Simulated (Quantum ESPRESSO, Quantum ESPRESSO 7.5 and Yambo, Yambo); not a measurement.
## Quasiparticle gap of SnS2 (Berndtite-2T) in Yambo

Aim: the G0W0 gap of SnS2 (Berndtite-2T) on PBE, step by step.

Method: PBE and many-body steps on it, plane waves, in Quantum ESPRESSO 7.5 and Yambo 5.3.0.

The database entry behind the starting cell differs from later determinations by our own check (c about 0.5 % short), so it need not match the best structure at ambient conditions.

**1. The starting structure**

The structure is trigonal, space group P-3m1 (No. 164). Conventional cell: a = 3.639 Å, b = 3.639 Å, c = 5.868 Å, α = 90.00°, β = 90.00°, γ = 120.00°. Nearest to Sn lie 6 S at 2.56 Å. Nearest to S lie 3 Sn at 2.56 Å. Farther neighbours and most contacts between anions are not listed.

The cell and positions come from the Crystallography Open Database and are kept as given unless a step says otherwise.

**2. Ground state**

This step: Quantum ESPRESSO 7.5; DFT, PBE, plane waves, norm-conserving pseudopotentials.

The ground-state density comes first.

Contents of pw.in:

```
&control
  calculation = 'scf'
  prefix = 'x'
  outdir = 'o'
  pseudo_dir = 'pseudo'
/
&system
  ibrav = 0
  nat = 3
  ntyp = 2
  ecutwfc = 84.0
  nbnd = 22
  force_symmorphic = .true.
/
&electrons
  conv_thr = 1e-10
  electron_maxstep = 80
  mixing_beta = 0.5
/
ATOMIC_SPECIES
  Sn 118.71 Sn.upf
  S 32.06 S.upf
CELL_PARAMETERS angstrom
  3.6390000000 -0.0000000000 0.0000000000
  -1.8195000000 3.1514664444 0.0000000000
  0.0000000000 0.0000000000 5.8680000000
ATOMIC_POSITIONS crystal
  Sn 0.0000000000 0.0000000000 0.0000000000
  S 0.3333333333 0.6666666667 0.2500000000
  S 0.6666666667 0.3333333333 0.7500000000
K_POINTS automatic
  6 6 4 0 0 0
```

Started as:

```
OMP_NUM_THREADS=1 mpirun -n 8 pw.x -nk 8 -in pw.in > pw.out
```

The program printed:

```text
Program PWSCF v.7.5 starts

     This program is part of the open-source Quantum ESPRESSO suite
     for quantum simulation of materials; please cite
         "P. Giannozzi et al., J. Phys.:Condens. Matter 21 395502 (2009);
         "P. Giannozzi et al., J. Phys.:Condens. Matter 29 465901 (2017);
         "P. Giannozzi et al., J. Chem. Phys. 152 154105 (2020);
     in publications or presentations arising from this work. More details at
     Message from routine setup:
     using ibrav=0 with symmetry is DISCOURAGED, use correct ibrav instead

     G-vector sticks info

     bravais-lattice index     =            0
     lattice parameter (alat)  =       6.8767  a.u.
     unit-cell volume          =     454.1313 (a.u.)^3
     number of atoms/cell      =            3
     number of atomic types    =            2
     number of electrons       =        34.00
     number of Kohn-Sham states=           22
     kinetic-energy cutoff     =      84.0000  Ry
     charge density cutoff     =     336.0000  Ry
     scf convergence threshold =      1.0E-10
     mixing beta               =       0.5000
     number of iterations used =            8  plain     mixing
     Exchange-correlation= PBE
                           (   1   4   3   4   0   0   0)

     celldm(1)=   6.876713  celldm(2)=   0.000000  celldm(3)=   0.000000
     celldm(4)=   0.000000  celldm(5)=   0.000000  celldm(6)=   0.000000

     crystal axes: (cart. coord. in units of alat)
               a(1) = (   1.000000  -0.000000   0.000000 )
               a(2) = (  -0.500000   0.866025   0.000000 )
               a(3) = (   0.000000   0.000000   1.612531 )

     reciprocal axes: (cart. coord. in units 2 pi/alat)
               b(1) = (  1.000000  0.577350 -0.000000 )
               b(2) = (  0.000000  1.154701 -0.000000 )
               b(3) = ( -0.000000 -0.000000  0.620143 )
     Pseudo is Norm-conserving + core correction, Zval = 22.0
     Generated using ONCVPSP code by D. R. Hamann
     Using radial grid of 1628 points,  6 beta functions with:
     Pseudo is Norm-conserving + core correction, Zval =  6.0
     Generated using ONCVPSP code by D. R. Hamann
     Using radial grid of 1146 points,  6 beta functions with:
     Sn               22.00   118.71000     Sn( 1.00)
     S                 6.00    32.06000     S ( 1.00)

     12 Sym. Ops., with inversion, found

   Cartesian axes

     site n.     atom                  positions (alat units)
         1        Sn     tau(   1) = (   0.0000000   0.0000000   0.0000000  )
         2        S      tau(   2) = (  -0.0000000   0.5773503   0.4031327  )
         3        S      tau(   3) = (   0.5000000   0.2886751   1.2093982  )

     number of k points=    24
                       cart. coord. in units 2pi/alat
        k(    1) = (   0.0000000   0.0000000   0.0000000), wk =   0.0138889
        k(    2) = (   0.0000000   0.0000000   0.1550358), wk =   0.0277778
        k(    3) = (   0.0000000   0.0000000  -0.3100716), wk =   0.0138889
        k(    4) = (   0.0000000   0.1924501   0.0000000), wk =   0.0833333
        k(    5) = (   0.0000000   0.1924501   0.1550358), wk =   0.0833333
        k(    6) = (   0.0000000   0.1924501  -0.3100716), wk =   0.0833333
        k(    7) = (   0.0000000   0.3849002   0.0000000), wk =   0.0833333
        k(    8) = (   0.0000000   0.3849002   0.1550358), wk =   0.0833333
        k(    9) = (   0.0000000   0.3849002  -0.3100716), wk =   0.0833333
        k(   10) = (   0.0000000  -0.5773503   0.0000000), wk =   0.0416667
     [... 12 further rows ...]
        k(   23) = (   0.0000000   0.3849002  -0.1550358), wk =   0.0833333
        k(   24) = (  -0.1666667   0.4811252  -0.1550358), wk =   0.1666667

     Dense  grid:    47183 G-vectors     FFT dimensions: (  45,  45,  72)

     Initial potential from superposition of free atoms

     starting charge      33.9984, renormalised to      34.0000
     Starting wfcs are   21 randomized atomic wfcs +    1 random wfcs

     per-process dynamical memory:    44.6 Mb

     Self-consistent Calculation

     iteration #  1     ecut=    84.00 Ry     beta= 0.50

     Threshold (ethr) on eigenvalues was too large:
     Diagonalizing with lowered threshold

     total energy              =    -487.33130121 Ry
     estimated scf accuracy    <       0.13142488 Ry

     iteration #  2     ecut=    84.00 Ry     beta= 0.50

     total energy              =    -487.35728624 Ry
     estimated scf accuracy    <       0.02662687 Ry

     iteration #  3     ecut=    84.00 Ry     beta= 0.50

     total energy              =    -487.36312287 Ry
     estimated scf accuracy    <       0.00331548 Ry

     iteration #  4     ecut=    84.00 Ry     beta= 0.50

     total energy              =    -487.36349105 Ry
     estimated scf accuracy    <       0.00036505 Ry

     iteration #  5     ecut=    84.00 Ry     beta= 0.50

     total energy              =    -487.36350679 Ry
     estimated scf accuracy    <       0.00001529 Ry

     iteration #  6     ecut=    84.00 Ry     beta= 0.50

     total energy              =    -487.36351066 Ry
     estimated scf accuracy    <       0.00000093 Ry

     iteration #  7     ecut=    84.00 Ry     beta= 0.50

     total energy              =    -487.36351091 Ry
     estimated scf accuracy    <       0.00000013 Ry

     iteration #  8     ecut=    84.00 Ry     beta= 0.50

     total energy              =    -487.36351093 Ry
     estimated scf accuracy    <       0.00000002 Ry

     iteration #  9     ecut=    84.00 Ry     beta= 0.50

     total energy              =    -487.36351093 Ry
     estimated scf accuracy    <          6.2E-09 Ry

     iteration # 10     ecut=    84.00 Ry     beta= 0.50

     End of self-consistent calculation

          k = 0.0000 0.0000 0.0000 (  5871 PWs)   bands (ev):

  -121.3885 -77.1682 -77.1682 -77.1628 -13.4125 -13.4125 -13.3696 -13.3415
   -13.3415  -6.3032  -4.2118   1.9085   6.9239   6.9239   7.1953   7.1953
     7.5815   9.5483  11.2364  13.0167  13.0167  16.4766

          k = 0.0000 0.0000 0.1550 (  5864 PWs)   bands (ev):

  -121.3885 -77.1682 -77.1682 -77.1628 -13.4124 -13.4124 -13.3697 -13.3413
   -13.3413  -6.2234  -4.3961   2.3794   6.5715   6.8720   6.8720   7.2724
     7.2724  10.2393  11.2805  12.8809  12.8809  16.4896

          k = 0.0000 0.0000-0.3101 (  5900 PWs)   bands (ev):

  -121.3886 -77.1682 -77.1682 -77.1629 -13.4125 -13.4125 -13.3697 -13.3419
   -13.3419  -6.1292  -4.5874   3.0097   5.6304   6.8353   6.8353   7.3348
     7.3348  10.7054  11.3168  12.7537  12.7537  16.3353

          k = 0.0000 0.1925 0.0000 (  5881 PWs)   bands (ev):

     [... further k-points ...]

     highest occupied, lowest unoccupied level (ev):     7.5815    9.0421

!    total energy              =    -487.36351093 Ry
     estimated scf accuracy    <          8.6E-11 Ry

     The total energy is the sum of the following terms:
     one-electron contribution =    -398.11651409 Ry
     hartree contribution      =     200.79521752 Ry
     xc contribution           =     -66.83216961 Ry
     ewald contribution        =    -223.21004476 Ry

     convergence has been achieved in  10 iterations

     XML data file, charge density, pseudopotentials, collected wavefunctions

=------------------------------------------------------------------------------=
   JOB DONE.
=------------------------------------------------------------------------------=
```

Elapsed: 10 s, on 8 MPI ranks of AMD EPYC 7R43, shared host; peak memory 0.72 GiB.

Numbers from this step:

```
total energy               : -6630.9184 eV
gap                        : 1.461 eV
k of the valence top       : 0, 0, 0
k of the conduction bottom : 0, -0.5, 0.25
least direct gap           : 1.946 eV
```

The gap is indirect, with the least direct gap 0.49 eV higher.

**3. Bands along the symmetry lines**

The cheap functional maps the bands first; the places of the edges decide which points the dearer methods must see.

Contents of pw.in:

```
&control
  calculation = 'bands'
  prefix = 'x'
  outdir = 'o'
  pseudo_dir = 'pseudo'
/
&system
  ibrav = 0
  nat = 3
  ntyp = 2
  ecutwfc = 84.0
  nbnd = 23
  force_symmorphic = .true.
/
&electrons
  conv_thr = 1e-9
  electron_maxstep = 80
  diago_full_acc = .true.
  diago_thr_init = 5e-6
/
ATOMIC_SPECIES
  Sn 118.71 Sn.upf
  S 32.06 S.upf
CELL_PARAMETERS angstrom
  3.6390000000 -0.0000000000 0.0000000000
  -1.8195000000 3.1514664444 0.0000000000
  0.0000000000 0.0000000000 5.8680000000
ATOMIC_POSITIONS crystal
  Sn 0.0000000000 0.0000000000 0.0000000000
  S 0.3333333333 0.6666666667 0.2500000000
  S 0.6666666667 0.3333333333 0.7500000000
K_POINTS crystal
  75
  0.00000000 0.00000000 0.00000000 1
  0.06250000 0.00000000 0.00000000 1
  0.12500000 0.00000000 0.00000000 1
  0.18750000 0.00000000 0.00000000 1
  0.25000000 0.00000000 0.00000000 1
  0.31250000 0.00000000 0.00000000 1
  0.37500000 0.00000000 0.00000000 1
  0.43750000 0.00000000 0.00000000 1
  0.50000000 0.00000000 0.00000000 1
  0.47916667 0.04166667 0.00000000 1
  0.45833333 0.08333333 0.00000000 1
  0.43750000 0.12500000 0.00000000 1
  0.41666666 0.16666666 0.00000000 1
  0.39583333 0.20833333 0.00000000 1
  0.37500000 0.25000000 0.00000000 1
  0.35416666 0.29166666 0.00000000 1
  0.33333333 0.33333333 0.00000000 1
  0.29166666 0.29166666 0.00000000 1
  0.25000000 0.25000000 0.00000000 1
  0.20833333 0.20833333 0.00000000 1
  0.16666666 0.16666666 0.00000000 1
  0.12500000 0.12500000 0.00000000 1
  0.08333333 0.08333333 0.00000000 1
  0.04166667 0.04166667 0.00000000 1
  0.00000000 0.00000000 0.00000000 1
  0.00000000 0.00000000 0.06250000 1
  0.00000000 0.00000000 0.12500000 1
  0.00000000 0.00000000 0.18750000 1
  0.00000000 0.00000000 0.25000000 1
  0.00000000 0.00000000 0.31250000 1
  0.00000000 0.00000000 0.37500000 1
  0.00000000 0.00000000 0.43750000 1
  0.00000000 0.00000000 0.50000000 1
  0.06250000 0.00000000 0.50000000 1
  0.12500000 0.00000000 0.50000000 1
  0.18750000 0.00000000 0.50000000 1
  0.25000000 0.00000000 0.50000000 1
  0.31250000 0.00000000 0.50000000 1
  0.37500000 0.00000000 0.50000000 1
  0.43750000 0.00000000 0.50000000 1
  0.50000000 0.00000000 0.50000000 1
  0.47916667 0.04166667 0.50000000 1
  0.45833333 0.08333333 0.50000000 1
  0.43750000 0.12500000 0.50000000 1
  0.41666666 0.16666666 0.50000000 1
  0.39583333 0.20833333 0.50000000 1
  0.37500000 0.25000000 0.50000000 1
  0.35416666 0.29166666 0.50000000 1
  0.33333333 0.33333333 0.50000000 1
  0.29166666 0.29166666 0.50000000 1
  0.25000000 0.25000000 0.50000000 1
  0.20833333 0.20833333 0.50000000 1
  0.16666666 0.16666666 0.50000000 1
  0.12500000 0.12500000 0.50000000 1
  0.08333333 0.08333333 0.50000000 1
  0.04166667 0.04166667 0.50000000 1
  0.00000000 0.00000000 0.50000000 1
  0.50000000 0.00000000 0.50000000 1
  0.50000000 0.00000000 0.43750000 1
  0.50000000 0.00000000 0.37500000 1
  0.50000000 0.00000000 0.31250000 1
  0.50000000 0.00000000 0.25000000 1
  0.50000000 0.00000000 0.18750000 1
  0.50000000 0.00000000 0.12500000 1
  0.50000000 0.00000000 0.06250000 1
  0.50000000 0.00000000 0.00000000 1
  0.33333333 0.33333333 0.50000000 1
  0.33333333 0.33333333 0.43750000 1
  0.33333333 0.33333333 0.37500000 1
  0.33333333 0.33333333 0.31250000 1
  0.33333333 0.33333333 0.25000000 1
  0.33333333 0.33333333 0.18750000 1
  0.33333333 0.33333333 0.12500000 1
  0.33333333 0.33333333 0.06250000 1
  0.33333333 0.33333333 0.00000000 1
```

The program printed:

```text
[banner, memory and clock lines left out]
Program PWSCF v.7.5 starts

     Atomic positions and unit cell read from directory:
     o/x.save/

     Message from routine setup:
     using ibrav=0 with symmetry is DISCOURAGED, use correct ibrav instead

     G-vector sticks info

     bravais-lattice index     =            0
     lattice parameter (alat)  =       6.8767  a.u.
     unit-cell volume          =     454.1313 (a.u.)^3
     number of atoms/cell      =            3
     number of atomic types    =            2
     number of electrons       =        34.00
     number of Kohn-Sham states=           23
     kinetic-energy cutoff     =      84.0000  Ry
     charge density cutoff     =     336.0000  Ry
     Exchange-correlation= PBE
                           (   1   4   3   4   0   0   0)

     celldm(1)=   6.876713  celldm(2)=   0.000000  celldm(3)=   0.000000
     celldm(4)=   0.000000  celldm(5)=   0.000000  celldm(6)=   0.000000

     crystal axes: (cart. coord. in units of alat)
               a(1) = (   1.000000  -0.000000   0.000000 )
               a(2) = (  -0.500000   0.866025   0.000000 )
               a(3) = (   0.000000   0.000000   1.612531 )

     reciprocal axes: (cart. coord. in units 2 pi/alat)
               b(1) = (  1.000000  0.577350 -0.000000 )
               b(2) = (  0.000000  1.154701 -0.000000 )
               b(3) = ( -0.000000 -0.000000  0.620143 )
     Pseudo is Norm-conserving + core correction, Zval = 22.0
     Generated using ONCVPSP code by D. R. Hamann
     Using radial grid of 1628 points,  6 beta functions with:
     Pseudo is Norm-conserving + core correction, Zval =  6.0
     Generated using ONCVPSP code by D. R. Hamann
     Using radial grid of 1146 points,  6 beta functions with:
     Sn               22.00   118.71000     Sn( 1.00)
     S                 6.00    32.06000     S ( 1.00)

     12 Sym. Ops., with inversion, found

   Cartesian axes

     site n.     atom                  positions (alat units)
         1        Sn     tau(   1) = (   0.0000000   0.0000000   0.0000000  )
         2        S      tau(   2) = (  -0.0000000   0.5773503   0.4031327  )
         3        S      tau(   3) = (   0.5000000   0.2886751   1.2093982  )

     number of k points=    75
                       cart. coord. in units 2pi/alat
        k(    1) = (   0.0000000   0.0000000   0.0000000), wk =   0.0266667
        k(    2) = (   0.0625000   0.0360844   0.0000000), wk =   0.0266667
        k(    3) = (   0.1250000   0.0721688   0.0000000), wk =   0.0266667
[...]
[... 63 further rows ...]
        k(   74) = (   0.3333333   0.5773503   0.0387589), wk =   0.0266667
        k(   75) = (   0.3333333   0.5773503   0.0000000), wk =   0.0266667

     Dense  grid:    47183 G-vectors     FFT dimensions: (  45,  45,  72)

     The potential is recalculated from file :
     o/x.save/charge-density

     Starting wfcs are   21 randomized atomic wfcs +    2 random wfcs

     Band Structure Calculation

     End of band structure calculation

          k = 0.0000 0.0000 0.0000 (  5871 PWs)   bands (ev):

  -121.3886 -77.1682 -77.1682 -77.1628 -13.4125 -13.4125 -13.3696 -13.3415
   -13.3415  -6.3032  -4.2119   1.9085   6.9238   6.9238   7.1953   7.1953
     7.5815   9.5483  11.2364  13.0167  13.0167  16.4765  17.0501

          k = 0.0625 0.0361 0.0000 (  5873 PWs)   bands (ev):

  -121.3886 -77.1682 -77.1682 -77.1628 -13.4149 -13.4100 -13.3681 -13.3433
[...]
7.5865   9.8361  11.4863  12.8804  13.1038  16.5599  16.6899

          k = 0.1250 0.0722 0.0000 (  5883 PWs)   bands (ev):

[...]
7.5691  10.3279  11.9323  12.7927  13.3271  15.9080  16.7242

[...]
k = 0.3333 0.5774 0.0388 (  5928 PWs)   bands (ev):

[...]
6.1932   9.6522  14.4932  14.4932  15.3023  15.4757  16.5545

          k = 0.3333 0.5774 0.0000 (  5934 PWs)   bands (ev):

  -121.3886 -77.1687 -77.1687 -77.1628 -13.4358 -13.4358 -13.3425 -13.3425
   -13.3173  -3.7851  -3.7851   0.3551   3.9844   3.9844   4.3318   6.1488
     6.1488   9.6163  14.5720  14.5720  15.3350  15.4472  16.5130

     XML data file, pseudopotentials, collected wavefunctions
```

Wall time 7.6 s (8 MPI ranks); peak memory 0.63 GiB; 58 s of CPU time.

This step gave:

| Quantity | Value |
| --- | --- |
| gap | 1.418 eV |
| k of the valence top | 0.0417, 0.0417, 0 |
| k of the conduction bottom | 0.5, 0, 0.3125 |
| least direct gap | 1.946 eV |

The gap is 1.418 eV, −0.043 eV from the run before at this level.

The electronic bands at the labelled points (eV, zero at the top of the highest filled band):

```tsv
point	band 14	band 15	band 16	band 17	band 18	band 19	band 20	band 21
Γ	-0.67	-0.39	-0.39	-0.01	1.96	3.65	5.43	5.43
halfway	-2.21	-1.90	-0.20	-0.17	2.61	4.70	6.16	6.31
M	-2.78	-2.59	-1.06	-0.32	1.71	4.47	5.91	6.11
halfway	-3.22	-2.74	-1.21	-1.11	2.10	5.81	6.07	6.77
K	-3.61	-3.26	-1.44	-1.44	2.03	6.98	6.98	7.75
halfway	-3.33	-1.31	-1.19	-0.17	2.78	5.72	5.78	6.45
Γ	-0.67	-0.39	-0.39	-0.01	1.96	3.65	5.43	5.43
halfway	-0.72	-0.72	-0.32	-0.32	2.65	3.69	5.29	5.29
A	-0.75	-0.75	-0.25	-0.25	3.12	3.73	5.16	5.16
halfway	-1.75	-1.64	-1.34	-0.42	2.35	5.14	6.28	6.41
L	-2.43	-1.84	-0.76	-0.67	1.49	4.69	5.53	6.34
halfway	-3.48	-2.62	-0.59	-0.41	2.37	5.20	5.92	6.28
H	-4.13	-3.64	-0.37	-0.37	3.07	5.36	5.36	7.09
halfway	-2.65	-1.77	-0.88	-0.78	2.77	5.35	6.35	6.43
A	-0.75	-0.75	-0.25	-0.25	3.12	3.73	5.16	5.16
jump to L	-2.43	-1.84	-0.76	-0.67	1.49	4.69	5.53	6.34
halfway	-2.52	-2.38	-0.74	-0.49	1.45	4.56	6.22	6.50
M	-2.78	-2.59	-1.06	-0.32	1.71	4.47	5.91	6.11
jump to H	-4.13	-3.64	-0.37	-0.37	3.07	5.36	5.36	7.09
halfway	-3.90	-3.45	-0.89	-0.89	2.52	6.10	6.10	7.43
K	-3.61	-3.26	-1.44	-1.44	2.03	6.98	6.98	7.75
```

[end of part 1 of 3]

[Paths, hosts, dates, memory and timing lines, banners, echoed tables and standing remarks are left out of the program output.]

[Logs are printed without paths, hosts, clocks, repeated set-up lines and the standing remarks that a program may print on its own settings, such as how far it seeks lower states.]

[Runs of the session that timed out or met a known fault of the program may be left out.]

[Hosts, paths, dates, database ids (printed as entryN), source tags and the programs' standing remarks are cut or masked in the printed files.]
